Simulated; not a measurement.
## Optical spectrum of YbAs, level by level

Settings are changed, step by step, from a base run on YbAs.

Method: DFT, PBE, plane-wave PAW, default files, scalar-relativistic, independent-particle optical response without local fields.

Report form: the programs' logs are mostly left out.

**1. Starting point**

It takes space group Fm-3m (No. 225, cubic). The conventional cell has a = 5.698 Å, b = 5.698 Å, c = 5.698 Å, α = 90.00°, β = 90.00°, γ = 90.00°. Nearest to Yb lie 6 As at 2.85 Å. Nearest to As lie 6 Yb at 2.85 Å. Farther neighbours are not listed.

**2. Spectrum**

With the density converged, the vertical transitions are summed over the zone.

File input.yaml:

```yaml
crystal:
  lattice:
    - [0.0, 2.849, 2.849]
    - [2.849, 0.0, 2.849]
    - [2.849, 2.849, 0.0]
  atoms:
    - { symbol: Yb, position: [0.0, 0.0, 0.0] }
    - { symbol: As, position: [0.5, 0.5, 0.5] }
kpoints:
  mp_grid: { grid: [9, 9, 9] }
scf:
  occupations: { method: fermi_dirac, width: 0.1 }
hamiltonian:
  xc: pbe
  pseudopotentials: { kind: paw }
output:
  optics:
    e_range: [0, 40]
    de: 0.05
    sigma: 0.2
    drude_damping: 0.2
    nscf_kmesh: { grid: [12, 12, 12] }
    bands: auto
```

Started as:

```
$ dft run input.yaml --threads 2 --pin off --max-ram 5120MiB --backend cpu --events-out ev --progress --plain --runs-dir out
```

Elapsed: 52 s, on 2 threads of Arm Neoverse V1, shared host; peak memory 1.2 GiB.

Read-outs, printed or worked out from the files:

- main peak of the optical conductivity above 1 eV, first axis: 30.15 eV
- centre of weight of the strongest loss peak in the window: 16.87 eV
- Drude plasma energy, first axis: 4.334 eV
- bands summed: 85
- spectra valid up to: 59.8519 eV
- program's estimate of the k-sum error in Im epsilon: 0.12 %
- electrons in the f-sum: 21.59

The Im ε, any direction has structure finer than the step of the table below, so its rows give means over 2 eV, whole bins alone (the curve runs from 0.3 to 40 eV). Peaks (eV: height): 2.0: 8.53, 6.2: 9.33, 29.2: 2.32, 30.1: 2.49.

Table of Im ε, any direction by photon energy; means over each step:

| photon energy (eV) | Im ε, any direction |
| --- | --- |
| 2 | 8.56 |
| 4 | 5.98 |
| 6 | 8.30 |
| 8 | 5.17 |
| 10 | 1.86 |
| 12 | 1.02 |
| 14 | 0.791 |
| 16 | 0.580 |
| 18 | 0.208 |
| 20 | 0.149 |
| 22 | 0.112 |
| 24 | 0.194 |
| 26 | 0.481 |
| 28 | 1.33 |
| 30 | 1.60 |
| 32 | 0.328 |
| 34 | 0.603 |
| 36 | 0.253 |
| 38 | 0.225 |

**3. Functional revpbe**

The geometry of step 2 again, with the functional changed.

This step: DFT, revPBE, plane-wave PAW, default files, scalar-relativistic, independent-particle optical response without local fields.

Edit input.yaml of step 2 so:

```diff
@@ -13,3 +13,3 @@
 hamiltonian:
-  xc: pbe
+  xc: revpbe
   pseudopotentials: { kind: paw }
```

Total energies of two functionals don't compare.

Elapsed: 52 s, on 2 threads; peak memory 1.2 GiB.

Read-outs, printed or worked out from the files:

- main peak of the optical conductivity above 1 eV, first axis: 30.23 eV
- centre of weight of the strongest loss peak in the window: 16.88 eV
- Drude plasma energy, first axis: 4.327 eV
- spectra valid up to: 59.8797 eV
- electrons in the f-sum: 21.57

The Im ε has structure finer than the step of the table below, so its rows give means over 1 eV, whole bins alone (the curve runs from 0.3 to 40 eV). Peaks (eV: height): base run 2.0: 8.53, 6.2: 9.33, 29.2: 2.32, 30.1: 2.49; functional revpbe 2.0: 8.41, 6.2: 9.22, 29.2: 2.28, 30.2: 2.50.

The runs together. Im ε against photon energy; means over each step:

| photon energy (eV) | base run | functional revpbe |
| --- | --- | --- |
| 1 | 21.9 | 21.7 |
| 2 | 7.07 | 6.97 |
| 3 | 5.94 | 5.81 |
| 4 | 5.82 | 5.72 |
| 5 | 7.64 | 7.49 |
| 6 | 8.98 | 8.90 |
| 7 | 6.88 | 6.94 |
| 8 | 5.01 | 5.10 |
| 9 | 3.32 | 3.37 |
| 10 | 1.86 | 1.92 |
| 11 | 0.873 | 0.883 |
| 12 | 1.16 | 1.16 |
| 13 | 0.950 | 0.949 |
| 14 | 0.784 | 0.799 |
| 15 | 0.653 | 0.658 |
| 16 | 0.619 | 0.617 |
| 17 | 0.299 | 0.297 |
| 18 | 0.203 | 0.204 |
| 19 | 0.165 | 0.165 |
| 20 | 0.144 | 0.144 |
| 21 | 0.155 | 0.156 |
| 22 | 0.100 | 0.0999 |
| 23 | 0.153 | 0.149 |
| 24 | 0.183 | 0.181 |
| 25 | 0.238 | 0.228 |
| 26 | 0.483 | 0.463 |
| 27 | 0.757 | 0.733 |
| 28 | 1.34 | 1.28 |
| 29 | 1.96 | 1.94 |
| 30 | 1.71 | 1.75 |
| 31 | 0.704 | 0.754 |
| 32 | 0.309 | 0.320 |
| 33 | 0.147 | 0.139 |
| 34 | 0.856 | 0.846 |
| 35 | 0.464 | 0.481 |
| 36 | 0.232 | 0.241 |
| 37 | 0.179 | 0.182 |
| 38 | 0.238 | 0.239 |
| 39 | 0.220 | 0.221 |

The conductivity's main peak above 1 eV stays at 30.2 eV, the Drude plasma energy along the first axis stays at 4.33 eV and the centre of weight of the strongest loss peak stays at 16.9 eV, at about the same cost.

**4. Sum at the mesh points, shifted, 12×12×12**

Without k·p interpolation the sum runs over the mesh points alone, as most programs do it; it is cheaper and noisier.

This step: DFT, PBE, plane-wave PAW, default files, scalar-relativistic, independent-particle optical response without local fields.

input.yaml, the sections that differ from step 3:

```yaml
hamiltonian:
  xc: pbe
  pseudopotentials: { kind: paw }
output:
  optics:
    e_range: [0, 40]
    de: 0.05
    sigma: 0.2
    drude_damping: 0.2
    nscf_kmesh: { grid: [12, 12, 12], shift: [0.5, 0.5, 0.5] }
    kdotp_interpolation: "off"
    bands: auto
# crystal, kpoints, scf: as in step 3
```

The job ended after 39 s (2 threads; peak memory 0.87 GiB; 70 s of CPU time).

Read-outs, printed or worked out from the files:

* centre of weight of the strongest loss peak in the window: 16.87 eV
* Drude plasma energy, first axis: 4.349 eV
* spectra valid up to: 60.2075 eV
* electrons in the f-sum: 21.56

The sum runs over mesh points 0.16 Å⁻¹ apart with no interpolation, so peaks are partly noise of the mesh, and the Drude plasma energy, a sum over the Fermi surface, isn't converged.

The Im ε has structure finer than the step of the table below, so its rows give means over 1 eV, whole bins alone (the curve runs from 0.3 to 40 eV). Peaks (eV: height): base run 2.0: 8.53, 6.2: 9.33, 29.2: 2.32, 30.1: 2.49; sum at the mesh points, shifted, 12×12×12 2.0: 9.09, 6.3: 9.72, 7.1: 7.20, 29.2: 2.33, 30.1: 2.50.

The runs together. Im ε against photon energy; means over each step:

| photon energy (eV) | base run | sum at the mesh points, shifted, 12×12×12 |
| --- | --- | --- |
| 1 | 21.9 | 22.1 |
| 2 | 7.07 | 7.06 |
| 3 | 5.94 | 5.85 |
| 4 | 5.82 | 5.85 |
| 5 | 7.64 | 7.66 |
| 6 | 8.98 | 9.05 |
| 7 | 6.88 | 6.79 |
| 8 | 5.01 | 5.03 |
| 9 | 3.32 | 3.32 |
| 10 | 1.86 | 1.87 |
| 11 | 0.873 | 0.875 |
| 12 | 1.16 | 1.16 |
| 13 | 0.950 | 0.950 |
| 14 | 0.784 | 0.783 |
| 15 | 0.653 | 0.653 |
| 16 | 0.619 | 0.619 |
| 17 | 0.299 | 0.298 |
| 18 | 0.203 | 0.204 |
| 19 | 0.165 | 0.164 |
| 20 | 0.144 | 0.143 |
| 21 | 0.155 | 0.155 |
| 22 | 0.100 | 0.100 |
| 23 | 0.153 | 0.153 |
| 24 | 0.183 | 0.181 |
| 25 | 0.238 | 0.242 |
| 26 | 0.483 | 0.475 |
| 27 | 0.757 | 0.767 |
| 28 | 1.34 | 1.33 |
| 29 | 1.96 | 1.98 |
| 30 | 1.71 | 1.70 |
| 31 | 0.704 | 0.710 |
| 32 | 0.309 | 0.315 |
| 33 | 0.147 | 0.144 |
| 34 | 0.856 | 0.857 |
| 35 | 0.464 | 0.466 |
| 36 | 0.232 | 0.232 |
| 37 | 0.179 | 0.178 |
| 38 | 0.238 | 0.239 |
| 39 | 0.220 | 0.221 |

The Drude plasma energy along the first axis goes from 4.33 to 4.35 eV and the centre of weight of the strongest loss peak stays at 16.9 eV, in 75 % of the base run's time.

**5. Functional PBEsol**

The cell stays as it is, so only the potential changes with the functional.

This step: DFT, PBEsol, plane-wave PAW, default files, scalar-relativistic, independent-particle optical response without local fields.

input.yaml, the sections that differ from step 4:

```yaml
hamiltonian:
  xc: pbesol
  pseudopotentials: { kind: paw }
output:
  optics:
    e_range: [0, 40]
    de: 0.05
    sigma: 0.2
    drude_damping: 0.2
    nscf_kmesh: { grid: [12, 12, 12] }
    bands: auto
# crystal, kpoints, scf: as in step 4
```

Elapsed: 51 s, on 2 threads; peak memory 1.2 GiB.

This step gave:

* main peak of the optical conductivity above 1 eV, first axis: 30.08 eV
* Drude plasma energy, first axis: 4.338 eV
* spectra valid up to: 59.8010 eV
* electrons in the f-sum: 21.61

The Im ε has structure finer than the step of the table below, so its rows give means over 1 eV, whole bins alone (the curve runs from 0.3 to 40 eV). Peaks (eV: height): base run 2.0: 8.53, 6.2: 9.33, 29.2: 2.32, 30.1: 2.49; functional PBEsol 2.0: 8.76, 6.2: 9.38, 29.1: 2.31, 30.1: 2.48.

The runs together. Table of Im ε by photon energy; means over each step:

| photon energy (eV) | base run | functional PBEsol |
| --- | --- | --- |
| 1 | 21.9 | 22.4 |
| 2 | 7.07 | 7.25 |
| 3 | 5.94 | 6.14 |
| 4 | 5.82 | 5.99 |
| 5 | 7.64 | 7.85 |
| 6 | 8.98 | 9.02 |
| 7 | 6.88 | 6.81 |
| 8 | 5.01 | 4.93 |
| 9 | 3.32 | 3.25 |
| 10 | 1.86 | 1.81 |
| 11 | 0.873 | 0.869 |
| 12 | 1.16 | 1.15 |
| 13 | 0.950 | 0.937 |
| 14 | 0.784 | 0.764 |
| 15 | 0.653 | 0.642 |
| 16 | 0.619 | 0.617 |
| 17 | 0.299 | 0.299 |
| 18 | 0.203 | 0.203 |
| 19 | 0.165 | 0.165 |
| 20 | 0.144 | 0.145 |
| 21 | 0.155 | 0.155 |
| 22 | 0.100 | 0.0992 |
| 23 | 0.153 | 0.160 |
| 24 | 0.183 | 0.185 |
| 25 | 0.238 | 0.252 |
| 26 | 0.483 | 0.506 |
| 27 | 0.757 | 0.782 |
| 28 | 1.34 | 1.40 |
| 29 | 1.96 | 1.94 |
| 30 | 1.71 | 1.69 |
| 31 | 0.704 | 0.661 |
| 32 | 0.309 | 0.293 |
| 33 | 0.147 | 0.156 |
| 34 | 0.856 | 0.872 |
| 35 | 0.464 | 0.446 |
| 36 | 0.232 | 0.223 |
| 37 | 0.179 | 0.178 |
| 38 | 0.238 | 0.237 |
| 39 | 0.220 | 0.220 |

The conductivity's main peak above 1 eV goes from 30.2 to 30.1 eV, the Drude plasma energy along the first axis hardly moves (4.334 to 4.338 eV) and the centre of weight of the strongest loss peak stays at 16.9 eV, at about the same cost.

**6. Coarser mesh, 4×4×4**

A change of the response mesh tests the sum over the zone.

This step: DFT, PBE, plane-wave PAW, default files, scalar-relativistic, independent-particle optical response without local fields.

Edit input.yaml of step 5 so:

```diff
@@ -13,3 +13,3 @@
 hamiltonian:
-  xc: pbesol
+  xc: pbe
   pseudopotentials: { kind: paw }
@@ -21,3 +21,3 @@
     drude_damping: 0.2
-    nscf_kmesh: { grid: [12, 12, 12] }
+    nscf_kmesh: { grid: [4, 4, 4] }
     bands: auto
```

The job ended after 15 s (2 threads; peak memory 0.73 GiB).

This step gave:

- main peak of the optical conductivity above 1 eV, first axis: 30.15 eV
- centre of weight of the strongest loss peak in the window: 16.88 eV
- Drude plasma energy, first axis: 4.348 eV
- spectra valid up to: 59.9518 eV
- program's estimate of the k-sum error in Im epsilon: 0.2 %
- electrons in the f-sum: 21.79

The Im ε has structure finer than the step of the table below, so its rows give means over 1 eV, whole bins alone (the curve runs from 0.3 to 40 eV). Peaks (eV: height): base run 2.0: 8.53, 6.2: 9.33, 29.2: 2.32, 30.1: 2.49; coarser mesh, 4×4×4 2.0: 8.52, 6.2: 9.34, 29.2: 2.31, 30.1: 2.49.

The runs together. Table of Im ε by photon energy; means over each step:

| photon energy (eV) | base run | coarser mesh, 4×4×4 |
| --- | --- | --- |
| 1 | 21.9 | 22.0 |
| 2 | 7.07 | 7.07 |
| 3 | 5.94 | 5.94 |
| 4 | 5.82 | 5.82 |
| 5 | 7.64 | 7.65 |
| 6 | 8.98 | 8.99 |
| 7 | 6.88 | 6.88 |
| 8 | 5.01 | 5.01 |
| 9 | 3.32 | 3.32 |
| 10 | 1.86 | 1.86 |
| 11 | 0.873 | 0.875 |
| 12 | 1.16 | 1.16 |
| 13 | 0.950 | 0.950 |
| 14 | 0.784 | 0.785 |
| 15 | 0.653 | 0.655 |
| 16 | 0.619 | 0.620 |
| 17 | 0.299 | 0.299 |
| 18 | 0.203 | 0.204 |
| 19 | 0.165 | 0.166 |
| 20 | 0.144 | 0.145 |
| 21 | 0.155 | 0.157 |
| 22 | 0.100 | 0.101 |
| 23 | 0.153 | 0.154 |
| 24 | 0.183 | 0.183 |
| 25 | 0.238 | 0.239 |
| 26 | 0.483 | 0.483 |
| 27 | 0.757 | 0.756 |
| 28 | 1.34 | 1.34 |
| 29 | 1.96 | 1.96 |
| 30 | 1.71 | 1.71 |
| 31 | 0.704 | 0.704 |
| 32 | 0.309 | 0.310 |
| 33 | 0.147 | 0.147 |
| 34 | 0.856 | 0.855 |
| 35 | 0.464 | 0.464 |
| 36 | 0.232 | 0.232 |
| 37 | 0.179 | 0.180 |
| 38 | 0.238 | 0.238 |
| 39 | 0.220 | 0.220 |

The conductivity's main peak above 1 eV stays at 30.2 eV, the Drude plasma energy along the first axis goes from 4.33 to 4.35 eV and the centre of weight of the strongest loss peak stays at 16.9 eV, in 29 % of the base run's time.

**7. Cutoff, 600 eV**

The plane-wave cutoff bounds the basis of the wave functions.

Edit input.yaml of step 6 so:

```diff
@@ -15,2 +15,4 @@
   pseudopotentials: { kind: paw }
+basis:
+  ecutwfc: 600
 output:
@@ -21,3 +23,3 @@
     drude_damping: 0.2
-    nscf_kmesh: { grid: [4, 4, 4] }
+    nscf_kmesh: { grid: [12, 12, 12] }
     bands: auto
```

The job ended after 68 s (2 threads; peak memory 1.3 GiB).

Numbers from this step:

| Quantity | Value |
| --- | --- |
| centre of weight of the strongest loss peak in the window | 16.87 eV |
| Drude plasma energy, first axis | 4.334 eV |
| spectra valid up to | 59.8484 eV |
| program's estimate of the k-sum error in Im epsilon | 0.12 % |
| electrons in the f-sum | 21.59 |

The Im ε has structure finer than the step of the table below, so its rows give means over 1 eV, whole bins alone (the curve runs from 0.3 to 40 eV). Peaks (eV: height): base run 2.0: 8.53, 6.2: 9.33, 29.2: 2.32, 30.1: 2.49; cutoff, 600 eV 2.0: 8.53, 6.2: 9.33, 29.2: 2.32, 30.1: 2.49.

The runs together. The Im ε by photon energy; means over each step:

| photon energy (eV) | base run | cutoff, 600 eV |
| --- | --- | --- |
| 1 | 21.9 | 22.0 |
| 2 | 7.07 | 7.07 |
| 3 | 5.94 | 5.93 |
| 4 | 5.82 | 5.82 |
| 5 | 7.64 | 7.64 |
| 6 | 8.98 | 8.98 |
| 7 | 6.88 | 6.88 |
| 8 | 5.01 | 5.01 |
| 9 | 3.32 | 3.32 |
| 10 | 1.86 | 1.86 |
| 11 | 0.873 | 0.873 |
| 12 | 1.16 | 1.16 |
| 13 | 0.950 | 0.949 |
| 14 | 0.784 | 0.784 |
| 15 | 0.653 | 0.654 |
| 16 | 0.619 | 0.619 |
| 17 | 0.299 | 0.299 |
| 18 | 0.203 | 0.203 |
| 19 | 0.165 | 0.165 |
| 20 | 0.144 | 0.144 |
| 21 | 0.155 | 0.155 |
| 22 | 0.100 | 0.100 |
| 23 | 0.153 | 0.154 |
| 24 | 0.183 | 0.183 |
| 25 | 0.238 | 0.239 |
| 26 | 0.483 | 0.483 |
| 27 | 0.757 | 0.757 |
| 28 | 1.34 | 1.34 |
| 29 | 1.96 | 1.96 |
| 30 | 1.71 | 1.71 |
| 31 | 0.704 | 0.704 |
| 32 | 0.309 | 0.309 |
| 33 | 0.147 | 0.147 |
| 34 | 0.856 | 0.857 |
| 35 | 0.464 | 0.464 |
| 36 | 0.232 | 0.232 |
| 37 | 0.179 | 0.179 |
| 38 | 0.238 | 0.238 |
| 39 | 0.220 | 0.220 |

The conductivity's main peak above 1 eV stays at 30.2 eV, the Drude plasma energy along the first axis stays at 4.33 eV and the centre of weight of the strongest loss peak stays at 16.9 eV, at 1.3 times the base run's time.

**8. The ladder**

Times are for 2 threads of Arm Neoverse V1, shared host. The runs compared:

| no. | run | Drude plasma energy, first axis (eV) | centre of weight of the strongest loss peak in the window (eV) | time | memory (GiB) |
| --- | --- | --- | --- | --- | --- |
| 1 | spectrum | 4.334 | 16.87 | 52 s | 1.2 |
| 2 | functional revpbe | 4.327 | 16.88 | 52 s | 1.2 |
| 3 | sum at the mesh points, shifted, 12×12×12 (k not converged) | 4.349 | 16.87 | 39 s | 0.87 |
| 4 | functional PBEsol | 4.338 | 16.87 | 51 s | 1.2 |
| 5 | coarser mesh, 4×4×4 | 4.348 | 16.88 | 15 s | 0.73 |
| 6 | cutoff, 600 eV | 4.334 | 16.87 | 68 s | 1.3 |

**9. Outcome**

| Property | Result |
| --- | --- |
| main peak of the optical conductivity above 1 eV, first axis | 30.2 eV |
| Drude plasma energy, first axis | 4.33 eV |
| centre of weight of the strongest loss peak in the window, first axis | 16.9 eV |

**Reading.** The Drude plasma energy along the first axis changes by under 1 % in “sum at the mesh points, shifted, 12×12×12”, “coarser mesh, 4×4×4”, “functional revpbe” and “functional PBEsol”. Along x the bare Drude plasma energy is 4.3 eV; Re ε first rises through zero at 1.69 eV, far lower, because interband transitions screen the carriers. Im ε is 5.3 there, so the loss peak at that energy is weak. In the base run ε includes the program's bounded estimate of what the bands above those summed add. The carriers' damping of 0.2 eV is typed, not computed; at 0.8 eV the carriers give 28 % of Im ε along the first axis; the rest comes from the sum over bands, which at low energy also holds close bands and the noise of the mesh. Open f shells are treated without a Hubbard term, which puts f bands too near the Fermi level. Spin-orbit coupling is left out although heavy atoms are present. The Fermi-Dirac width of 0.1 eV acts as an electron temperature of 1200 K in the carriers' term.

[Logs are printed without paths, hosts, clocks, repeated set-up lines and the standing remarks that a program may print on its own settings, such as how far it seeks lower states.]

[Hosts, paths, dates, database ids (printed as entryN), source tags and the programs' standing remarks are cut or masked in the printed files.]
